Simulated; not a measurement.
# Calculated records

```
! title: LiAu (Pm-3m): from the cell to its phonons
! method: DFT PBEsol, scalar-relativistic, plane waves, PAW
! program: unnamed code
! settings of one run: cutoff 420 eV, 12×12×12 k-mesh, 4×4×4 q-mesh, Methfessel-Paxton occupations, smearing width 0.15 eV
! cost: 4 runs, 8.2 min in all on 4 threads of Arm Neoverse N1, shared host (the runs of this entry)
! notes: The program’s warnings: eigensolver not converged and vibrations at or below zero. With no gap, or one that is small against the smearing, the frequencies hang on the k mesh and the smearing, most of all near Kohn anomalies. Spin-orbit coupling is left out, which can matter for the heavy elements here. A phonon run warned that its eigensolver left some bands unconverged in a pass. These are harmonic frequencies at zero temperature: anharmonic shifts, linewidths and thermal expansion are left out.
! space group after relaxation (within 0.01 Å): Pm-3m
! volume per atom: 14.3 Å³
! electronic character: no gap on this mesh
! highest optical mode at the zone centre (no LO-TO term): 358 cm⁻¹
! lowest optical zone-centre mode: 358 cm⁻¹
! lowest mode on the q mesh (acoustic modes at Γ apart): 25.6 cm⁻¹
! highest frequency on the path or at a solved wavevector: 435 cm⁻¹
! imaginary modes on the 4×4×4 q mesh: none
CELL_PARAMETERS angstrom
3.05761 0.00000 0.00000
0.00000 3.05761 0.00000
0.00000 0.00000 3.05761
ATOMIC_POSITIONS crystal
Li 0.00000 0.00000 0.00000
Au 0.50000 0.50000 0.50000
```

[Logs are printed without paths, hosts, clocks, repeated set-up lines and the standing remarks that a program may print on its own settings, such as how far it seeks lower states.]

[Hosts, paths, dates, database ids (printed as entryN), source tags and the programs' standing remarks are cut or masked in the printed files.]
